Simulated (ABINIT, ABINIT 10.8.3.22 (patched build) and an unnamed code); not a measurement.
# KI (Pm-3m): Bethe-Salpeter spectra with ABINIT

Aim: the absorption spectrum of KI (Pm-3m) with electron-hole interaction, and what each part of the kernel does.

Main program and level: ABINIT 10.8.3.22 (patched build) and the unnamed code; LDA and many-body steps on it, plane waves.

## 1. The structure

The structure is cubic, space group Pm-3m (No. 221). The conventional cell has a = 4.291 Å, b = 4.291 Å, c = 4.291 Å, α = 90.00°, β = 90.00°, γ = 90.00°. Nearest to K lie 8 I at 3.72 Å. I has 8 K at 3.72 Å nearest. Farther neighbours and most contacts between anions are not listed.

The cell and positions are those that the Materials Project relaxed with its own functionals (PBE, PBE+U or r2SCAN), kept fixed. This is not the form that KI usually takes at ambient conditions. Spin-orbit coupling is left out unless a step names it.

## 2. Empty states on the mesh, 2×2×2 mesh, 50 bands

This step: ABINIT 10.8.3.22 (patched build); DFT, LDA, plane waves, norm-conserving pseudopotentials.

The sums over transitions need many empty states on a uniform mesh; this step solves for them.

Input file run.abi:

```
acell 3*1.0 Angstrom
rprim 
  4.291196660000 0.000000000000 0.000000000000
  0.000000000000 4.291196660000 0.000000000000
  0.000000000000 0.000000000000 4.291196660000
ntypat 2
znucl 19 53
natom 2
typat 1 2
xred 
  0.000000000000 0.000000000000 0.000000000000
  0.500000000000 0.500000000000 0.500000000000
pp_dirpath "pseudos"
pseudos "K.upf, I.upf"
ecut 32
ngkpt 2 2 2
nshiftk 1
shiftk 0 0 0
kptopt 1
chksymbreak 0
iscf -2
irdden 1
istwfk *1
nband 50
nbdbuf 4
tolwfr 1e-09
nstep 60
prtvol 0
indata_prefix "in"
outdata_prefix "out"
tmpdata_prefix "tmp"
```

The run is started by

```
$ abinit run.abi > log
```

Numbers of over 12 decimals in the logs are rounded to 6 here.

Output:

```text
.Version 10.8.3.22 of ABINIT. v10.8.2 released Aug 2026.

 Symmetries : space group Pm -3 m (#221); Bravais cP (primitive cubic)
[... echo of the input left out ...]
== DATASET  1 ==================================================================
-   mpi_nproc: 1, omp_nthreads: -1 (-1 if OMP is not activated)

--- !DatasetInfo
iteration_state: {dtset: 1, }
dimensions: {natom: 2, nkpt: 4, mband: 50, nsppol: 1, nspinor: 1, nspden: 1, mpw: 4636, }
cutoff_energies: {ecut:  32.0, pawecutdg:  -1.0, }
[...]
0.98097    0.98097    0.98097    1.02836    1.02836    1.02836    1.04899    1.04899
   1.06195    1.20944    1.20944    1.20944    1.23654    1.32974    1.32974    1.32979
   1.34115    1.34115
 prteigrs : prtvol=0 or 1, do not print more k-points.

== END DATASET(S) ==============================================================
================================================================================

 -outvars: echo values of variables after computation  --------
            nband          50
             nkpt           4
          spgroup         221
 [... the other variables as echoed above ...]

 Calculation completed.
```

Elapsed: 19 s, on 1 MPI rank of Arm Neoverse V2, shared host; peak memory 0.07 GiB.

This step gave:

* gap: 2.984 eV
* k of the valence top: 0.5, 0.5, 0
* k of the conduction bottom: 0, 0, 0
* least direct gap: 3.352 eV
* k points computed: 4
* lowest point of the top converged band, above the valence top: 30.81 eV

On this mesh the gap is 2.984 eV.

The density comes from a self-consistent run that is not shown.

## 3. Screening, 2×2×2 mesh, 46 bands, screening to 98 eV

The RPA dielectric matrix is built and inverted for each q.

This step: RPA screening on LDA, plane waves, norm-conserving pseudopotentials.

run.abi: that of step 2 with these lines changed.

```diff
@@ -20,10 +20,11 @@
 chksymbreak 0
-iscf -2
-irdden 1
 istwfk *1
-nband 50
-nbdbuf 4
-tolwfr 1e-09
-nstep 60
-prtvol 0
+occopt 1
+irdwfk 1
+optdriver 3
+nband 46
+ecuteps 3.6
+inclvkb 2
+awtr 1
+symchi 1
 indata_prefix "in"
```

The run is started by

```
$ abinit run.abi > log
```

Output:

```text
.Version 10.8.3.22 of ABINIT. v10.8.2 released Aug 2026.

 Symmetries : space group Pm -3 m (#221); Bravais cP (primitive cubic)
[... echo of the input left out ...]
== DATASET  1 ==================================================================
-   mpi_nproc: 1, omp_nthreads: -1 (-1 if OMP is not activated)

--- !DatasetInfo
iteration_state: {dtset: 1, }
dimensions: {natom: 2, nkpt: 4, mband: 46, nsppol: 1, nspinor: 1, nspden: 1, mpw: 4636, }
cutoff_energies: {ecut:  32.0, pawecutdg:  -1.0, }
[...]
--------------------------------------------------------------------------------
[... chi0 elements left out ...]
 For q-point:  0.000010 0.000020 0.000030
  dielectric constant =   4.5341
  dielectric constant without local fields =   5.4703

  Average fulfillment of the sum rule on Im[epsilon] for q-point    1 :     60.54  [%]
[... wings left out ...]
  q-point number  2        q = ( 0.500000, 0.000000, 0.000000) [r.l.u.]
--------------------------------------------------------------------------------
[... chi0 elements left out ...]
  Average fulfillment of the sum rule on Im[epsilon] for q-point    2 :     72.44  [%]

 [... 2 further q-points ...]
```

Run time: 4.5 s. Hardware: 1 MPI rank; peak memory 0.14 GiB.

This step gave:

* ε∞ with local fields, on this mesh, along the program's q direction: 4.534
* the same without local fields: 5.470
* plasma frequency: 16.71 eV
* plane waves in the screening matrix: 171

Local fields lower ε∞ by 17 %. On a Γ-centred mesh this coarse the value itself is usually too large, while a short band sum pulls it down.

## 4. Self-energy, 2×2×2 mesh, 46 bands, screening to 98 eV

The self-energy is evaluated for the states that the input lists, and the levels follow from it, in one-shot runs by the linearised quasiparticle equation.

This step: G0W0 on LDA, plane waves, norm-conserving pseudopotentials.

run.abi: that of step 3 with these lines changed.

```diff
@@ -23,8 +23,17 @@
 irdwfk 1
-optdriver 3
+optdriver 4
 nband 46
+gwcalctyp 0
+ecutsigx 32
+symsigma 1
+nkptgw 2
+kptgw 
+  0.5000000000 0.5000000000 0.0000000000
+  0.0000000000 0.0000000000 0.0000000000
+bdgw 
+  6 10
+  6 11
 ecuteps 3.6
-inclvkb 2
-awtr 1
-symchi 1
+irdscr 1
+ppmodel 1
 indata_prefix "in"
```

The run is started by

```
$ abinit run.abi > log
```

Output:

```text
.Version 10.8.3.22 of ABINIT. v10.8.2 released Aug 2026.

 Symmetries : space group Pm -3 m (#221); Bravais cP (primitive cubic)
[... echo of the input left out ...]
== DATASET  1 ==================================================================
-   mpi_nproc: 1, omp_nthreads: -1 (-1 if OMP is not activated)

--- !DatasetInfo
iteration_state: {dtset: 1, }
dimensions: {natom: 2, nkpt: 4, mband: 46, nsppol: 1, nspinor: 1, nspden: 1, mpw: 4636, }
cutoff_energies: {ecut:  32.0, pawecutdg:  -1.0, }
[...]
Band     E0 <VxcDFT>   SigX SigC(E0)      Z dSigC/dE  Sig(E)    E-E0       E
[...]
10   5.876  -7.801  -3.166  -3.009   0.834  -0.198  -6.444   1.357   7.232
       11   5.876  -7.801  -3.166  -3.009   0.834  -0.198  -6.444   1.357   7.232

== END DATASET(S) ==============================================================
================================================================================

 -outvars: echo values of variables after computation  --------
           etotal      0.0000000000E+00
            nband          46
             nkpt           4
          spgroup         221
 [... the other variables as echoed above ...]

 Calculation completed.
```

It took 5.4 s on 1 MPI rank; peak memory 0.17 GiB.

Numbers from this step:

```
G0W0 gap on the points computed              : 4.852 eV
starting gap on the mesh                     : 2.984 eV
k of the valence top                         : 0.5, 0.5, 0
k of the conduction bottom                   : 0, 0, 0
least direct G0W0 gap on the computed points : 5.267 eV
```

The gap on the mesh goes from 2.98 eV to 4.85 eV, a correction of +1.87 eV.

The gap opens by 1.868 eV; the next steps shift the empty bands rigidly by 1.868 eV.

## 5. Excitons

Light makes an electron and a hole together. The Bethe-Salpeter equation adds their screened attraction and their exchange, in a window of bands around the gap.

This step: Bethe-Salpeter equation on LDA with a scissors shift, plane waves, norm-conserving pseudopotentials.

run.abi: that of step 4 with these lines changed.

```diff
@@ -23,17 +23,17 @@
 irdwfk 1
-optdriver 4
-nband 46
-gwcalctyp 0
-ecutsigx 32
-symsigma 1
-nkptgw 2
-kptgw 
-  0.5000000000 0.5000000000 0.0000000000
-  0.0000000000 0.0000000000 0.0000000000
-bdgw 
-  6 10
-  6 11
+optdriver 99
+bs_calctype 1
+mbpt_sciss 1.868 eV
+bs_loband 6
+nband 12
+bs_exchange_term 1
+bs_coulomb_term 11
+bs_coupling 0
+bs_algorithm 1
+bs_freq_mesh 0 11 0.1 eV
+zcut 0.15 eV
 ecuteps 3.6
+ecutwfn 16
+inclvkb 2
 irdscr 1
-ppmodel 1
 indata_prefix "in"
```

The run is started by

```
$ abinit run.abi > log
```

Output:

```text
.Version 10.8.3.22 of ABINIT. v10.8.2 released Aug 2026.

 Symmetries : space group Pm -3 m (#221); Bravais cP (primitive cubic)
[... echo of the input left out ...]
== DATASET  1 ==================================================================
-   mpi_nproc: 1, omp_nthreads: -1 (-1 if OMP is not activated)

--- !DatasetInfo
iteration_state: {dtset: 1, }
dimensions: {natom: 2, nkpt: 4, mband: 12, nsppol: 1, nspinor: 1, nspden: 1, mpw: 1654, }
cutoff_energies: {ecut:  16.0, pawecutdg:  -1.0, }
electrons: {nelect:   1.60000000E+01, charge:   0.00000000E+00, occopt:   1.00000000E+00, tsmear:   1.00000000E-02, }

 Exciton: Calculation of dielectric properties by solving the Bethe-Salpeter equation
 in frequency domain and reciprocal space on a transitions basis set.
 Based on a program developed by L. Reining, V. Olevano, F. Sottile,
 S. Albrecht, and G. Onida. Incorporated in ABINIT by M. Giantomassi.

.Using double precision arithmetic ; gwpc =  8

[... cell and pseudopotentials left out ...]
--------------------------------------------------------------------------------

 ==== K-mesh for the wavefunctions ====
 Number of points in the irreducible wedge :     4
[... list of points left out ...]
 Together with 48 symmetry operations and time-reversal symmetry
 yields     8 points in the full Brillouin Zone.

 ==== Q-mesh for the screening function ====
 Number of points in the irreducible wedge :     4
[... list of points left out ...]
 Together with 48 symmetry operations and time-reversal symmetry
 yields     8 points in the full Brillouin Zone.

 vcoul_init : cutoff-mode = AUXILIARY_FUNCTION
 q-points for optical limit:   1
     1)      0.000010    0.000020    0.000030
 setmesh: FFT mesh size selected  =    24x   24x   24
          total number of points  =        13824

 ==== Fundamental parameters for the solution of the Bethe-Salpeter equation: ====
 Algorithm: Direct diagonalization.
 Dimension of the v, W matrices,  npweps  = 171
 Cutoff for the wavefunctions,    npwwfn  = 1647
 Number of k-points in the IBZ,   nkibz   = 4
 Highest empty band included,     nband   = 12
 === Spin UP ===
 Number of resonant transitions          96
 Lowest occupied state                   6
 Highest occupied state                  8
 Lowest unoccupied state                 9
 Highest unoccupied state                12
 Minimum frequency [eV]           Emin    =   0.00
 Maximum frequency [eV]           Emax    =  11.00
 Frequency step [eV]              dE      =   0.10
 Lorentzian broadening [eV]       eta     =   0.15
 RPA L0 with KS energies and KS wavefunctions
 Scissors operator energy [eV] =          1.87
 Local fields effects (v term) included
 Excitonic effects (W term) included
 Full W_GG' included
 W is read from an external SCR file
 Resonant-only calculation (Hermitian case)

 Calculating epsilon_Macro(q-->0,w), along the following directions:
 q = (  1.290617  0.000000  0.000000) [r.l.u.]
 q = (  0.000000  1.290617  0.000000) [r.l.u.]
 q = (  0.000000  0.000000  1.290617) [r.l.u.]
 q = (  1.290617  0.000000  0.000000) [r.l.u.]
 q = (  0.000000  1.290617  0.000000) [r.l.u.]
 q = (  0.000000  0.000000  1.290617) [r.l.u.]
 Number of electrons calculated from density =   15.9976; Expected =   16.0000
 average of density, n =  0.030000
 r_s =    1.9965
 omega_plasma =   16.7077 [eV]

. Writing resonant excitonic Hamiltonian on file out_BSR; file size=   0.00 [Gb].
 Direct diagonalization of the resonant excitonic Hamiltonian, Matrix size= 96
. Using LAPACK sequential version.
 Excitonic eigenvalues in eV up to n=   32
   4.24311   4.24312   4.24313   4.62458   4.64207   4.64247   5.75183   5.75206
   5.75263   5.78539   5.78539   5.78542   6.25489   6.25517   6.25522   6.34106
   6.34109   6.34163   6.49440   6.49456   6.49508   6.66165   6.66176   6.66195
   6.75424   6.75433   6.75465   7.22927   7.22949   7.22989   7.28605   7.28630

 First excitonic eigenvalue=    4.24 [eV]
 Last  excitonic eigenvalue=   11.52 [eV]

 GW  direct gap       5.22  0.00 [eV]
 EXC direct gap       4.24  0.00 [eV]
 EXC binding energy   0.98  0.00 [eV]

 Excitonic eigenvalues up to the GW energy gap [eV]
  1 (  4.24  0.00)
  2 (  4.24  0.00)
  3 (  4.24  0.00)
  4 (  4.62  0.00)
  5 (  4.64  0.00)
  6 (  4.64  0.00)

 Macroscopic dielectric function:
 omega [eV] <KS_RPA_nlf>  <GW_RPA_nlf>  <BSE>
   0.0000   4.8064   0.0000   3.7746   0.0000   4.4755   0.0000
   0.1000   4.8081   0.0051   3.7751   0.0018   4.4768   0.0038
   0.2000   4.8132   0.0103   3.7769   0.0036   4.4805   0.0075
   0.3000   4.8218   0.0156   3.7799   0.0053   4.4868   0.0114
   0.4000   4.8339   0.0209   3.7840   0.0071   4.4956   0.0152
   0.5000   4.8496   0.0265   3.7894   0.0090   4.5071   0.0192
   0.6000   4.8691   0.0322   3.7960   0.0108   4.5211   0.0233
   0.7000   4.8924   0.0382   3.8038   0.0127   4.5380   0.0275
   0.8000   4.9198   0.0445   3.8129   0.0146   4.5576   0.0318
   0.9000   4.9514   0.0512   3.8233   0.0166   4.5802   0.0363

 Writing KS-RPA macroscopic dielectric function without local fields to file: out_RPA_NLF_MDF
 Writing GW-RPA macroscopic dielectric function without local fields to file: out_GW_NLF_MDF
 Writing EXC Macroscopic dielectric function to file: out_EXC_MDF

== END DATASET(S) ==============================================================
================================================================================

 -outvars: echo values of variables after computation  --------
           etotal      0.0000000000E+00
            nband          12
             nkpt           4
          spgroup         221
 [... the other variables as echoed above ...]

 Calculation completed.
```

Elapsed: 2.7 s, on 1 MPI rank; peak memory 0.07 GiB.

This step gave:

```yaml
direct_gap_of_the_transition_levels: 5.220 eV
transitions_in_the_window: 96
first_strong_exciton_over_a_fiftieth_of_the_strongest_listed: 4.243 eV
lowest_state: 4.243 eV
binding_of_the_lowest_state_below_the_direct_gap: 0.9773 eV
coulomb_term_of_one_mesh_cell: 1.051 eV
```

The binding is 0.93 times the screened Coulomb term of one mesh cell (1.05 eV), so it is not shown settled.

The lowest state lies at 4.243 eV, 0.977 eV under the direct gap.

Lines within 3 meV are set at the lowest of them, and the highest group, which the list may cut short, is left out. Exciton lines, with heights relative to the strongest:

| position (eV) | lines merged | oscillator strength, relative |
| --- | --- | --- |
| 4.243 | 3 | 100 |
| 4.625 | 1 | 0.0 |
| 4.642 | 2 | 0.0 |
| 5.752 | 3 | 78 |
| 5.785 | 3 | 0.0 |
| 6.255 | 3 | 15 |

Mean over the three Cartesian directions of q; broadening 0.15 eV; transition window only. Limits: finite bands, cutoff and mesh; no spin-orbit coupling; coarse k mesh; exciton not shown settled in the k mesh. ε₂ against photon energy; read off at these points:

```csv
photon energy (eV),BSE,no electron-hole interaction,"Kohn-Sham, no shift"
0.00,0,0,0
0.30,0.0114,0.0053,0.0156
0.60,0.0233,0.0108,0.0322
0.90,0.0363,0.0166,0.0512
1.20,0.0514,0.0229,0.0744
1.50,0.0695,0.0299,0.105
1.80,0.0925,0.0379,0.148
2.10,0.123,0.0473,0.218
2.40,0.167,0.0587,0.348
2.70,0.233,0.0731,0.657
2.90,0.300,0.085,1.21
3.20,0.473,0.108,5.52
3.50,0.864,0.141,5.75
3.80,2.13,0.192,1.46
4.10,10.3,0.279,0.992
4.20,18.1,0.324,1.02
4.40,9.54,0.461,1.28
4.70,2.31,0.971,3.12
5.00,1.49,3.61,8.07
5.30,2.17,8.69,14.1
5.60,8.20,1.80,17.6
5.80,14.8,1.13,5.60
5.90,9.04,1.02,3.73
6.20,6.73,1.16,2.05
6.50,13.2,2.37,3.59
6.80,3.55,8.57,4.31
7.10,1.43,9.95,9.28
7.40,1.44,24.8,6.16
7.70,4.38,4.86,1.61
8.00,3.05,2.17,1.07
8.20,4.08,2.18,1.66
8.40,7.80,4.15,3.45
8.50,5.52,5.89,2.57
8.80,1.53,4.69,0.790
9.10,0.978,11.8,0.336
9.40,2.42,3.02,0.209
9.60,4.81,1.48,0.166
9.70,3.66,1.20,0.150
10.00,0.816,1.31,0.116
10.30,0.344,3.27,0.0933
10.60,0.205,1.07,0.0772
10.90,0.142,0.391,0.0652
```

## 6. Triplet (no exchange term)

run.abi: that of step 5 with these lines changed.

```diff
@@ -27,4 +27,4 @@
 bs_loband 6
-nband 12
-bs_exchange_term 1
+nband 11
+bs_exchange_term 0
 bs_coulomb_term 11
@@ -32,3 +32,3 @@
 bs_algorithm 1
-bs_freq_mesh 0 11 0.1 eV
+bs_freq_mesh 0 9 0.05 eV
 zcut 0.15 eV
```

The run is started by

```
$ abinit run.abi > log
```

Output:

```text
.Version 10.8.3.22 of ABINIT. v10.8.2 released Aug 2026.

 Symmetries : space group Pm -3 m (#221); Bravais cP (primitive cubic)
[... echo of the input left out ...]
== DATASET  1 ==================================================================
-   mpi_nproc: 1, omp_nthreads: -1 (-1 if OMP is not activated)

--- !DatasetInfo
iteration_state: {dtset: 1, }
dimensions: {natom: 2, nkpt: 4, mband: 11, nsppol: 1, nspinor: 1, nspden: 1, mpw: 1654, }
cutoff_energies: {ecut:  16.0, pawecutdg:  -1.0, }
electrons: {nelect:   1.60000000E+01, charge:   0.00000000E+00, occopt:   1.00000000E+00, tsmear:   1.00000000E-02, }

 Exciton: Calculation of dielectric properties by solving the Bethe-Salpeter equation
 in frequency domain and reciprocal space on a transitions basis set.
 Based on a program developed by L. Reining, V. Olevano, F. Sottile,
 S. Albrecht, and G. Onida. Incorporated in ABINIT by M. Giantomassi.

.Using double precision arithmetic ; gwpc =  8

[... cell and pseudopotentials left out ...]
--------------------------------------------------------------------------------

 ==== K-mesh for the wavefunctions ====
 Number of points in the irreducible wedge :     4
[... list of points left out ...]
 Together with 48 symmetry operations and time-reversal symmetry
 yields     8 points in the full Brillouin Zone.

 ==== Q-mesh for the screening function ====
 Number of points in the irreducible wedge :     4
[... list of points left out ...]
 Together with 48 symmetry operations and time-reversal symmetry
 yields     8 points in the full Brillouin Zone.

 vcoul_init : cutoff-mode = AUXILIARY_FUNCTION
 q-points for optical limit:   1
     1)      0.000010    0.000020    0.000030
 setmesh: FFT mesh size selected  =    24x   24x   24
[...]
average of density, n =  0.030000
 r_s =    1.9965
 omega_plasma =   16.7077 [eV]

. Writing resonant excitonic Hamiltonian on file out_BSR; file size=   0.00 [Gb].
 Direct diagonalization of the resonant excitonic Hamiltonian, Matrix size= 72
. Using LAPACK sequential version.
 Excitonic eigenvalues in eV up to n=   32
   4.12458   4.12489   4.12497   4.57199   4.64626   4.64627   5.67245   5.67383
   5.67434   5.74203   5.74216   5.74306   6.15429   6.16245   6.16374   6.22902
   6.23274   6.23375   6.27209   6.27358   6.28146   6.65394   6.65405   6.65424
   6.74362   6.74405   6.74433   7.21233   7.21233   7.21235   7.28427   7.28427

 First excitonic eigenvalue=    4.12 [eV]
 Last  excitonic eigenvalue=   10.08 [eV]

 GW  direct gap       5.22  0.00 [eV]
 EXC direct gap       4.12  0.00 [eV]
 EXC binding energy   1.10  0.00 [eV]

 Excitonic eigenvalues up to the GW energy gap [eV]
  1 (  4.12  0.00)
  2 (  4.12  0.00)
  3 (  4.12  0.00)
  4 (  4.57  0.00)
  5 (  4.65  0.00)
  6 (  4.65  0.00)

 Macroscopic dielectric function:
 omega [eV] <KS_RPA_nlf>  <GW_RPA_nlf>  <BSE>
   0.0000   4.2726   0.0000   3.3496   0.0000   4.1873   0.0000
   0.0500   4.2730   0.0024   3.3498   0.0008   4.1877   0.0021
   0.1000   4.2742   0.0048   3.3502   0.0016   4.1887   0.0041
[...]
0.4000   4.2985   0.0197   3.3583   0.0065   4.2094   0.0168
   0.4500   4.3054   0.0223   3.3606   0.0074   4.2153   0.0189

 Writing KS-RPA macroscopic dielectric function without local fields to file: out_RPA_NLF_MDF
 Writing GW-RPA macroscopic dielectric function without local fields to file: out_GW_NLF_MDF
 Writing EXC Macroscopic dielectric function to file: out_EXC_MDF

== END DATASET(S) ==============================================================
================================================================================

 -outvars: echo values of variables after computation  --------
           etotal      0.0000000000E+00
            nband          11
             nkpt           4
          spgroup         221
 [... the other variables as echoed above ...]

 Calculation completed.
```

Run time: 2.4 s. Hardware: 1 MPI rank; peak memory 0.07 GiB.

The lowest triplet lies at 4.125 eV; without spin-orbit coupling triplets are dark, so no spectrum is read.

(Continued in part 2 of 3.)

[Paths, hosts, dates, memory and timing lines, banners, echoed tables and standing remarks are left out of the program output.]

[Logs are printed without paths, hosts, clocks, repeated set-up lines and the standing remarks that a program may print on its own settings, such as how far it seeks lower states.]

[Runs of the session that timed out or met a known fault of the program may be left out.]

[Hosts, paths, dates, database ids (printed as entryN), source tags and the programs' standing remarks are cut or masked in the printed files.]

[G0W0 gaps are taken among the corrected bands and points alone; a level outside them can change the order at an edge.]

[Where the unnamed code stands beside ABINIT at settings called matched, ABINIT's density can come from a denser mesh and the files from another edition; pairs whose starting gaps differed by over 0.03 eV were left out, so agreement reads better than it is.]
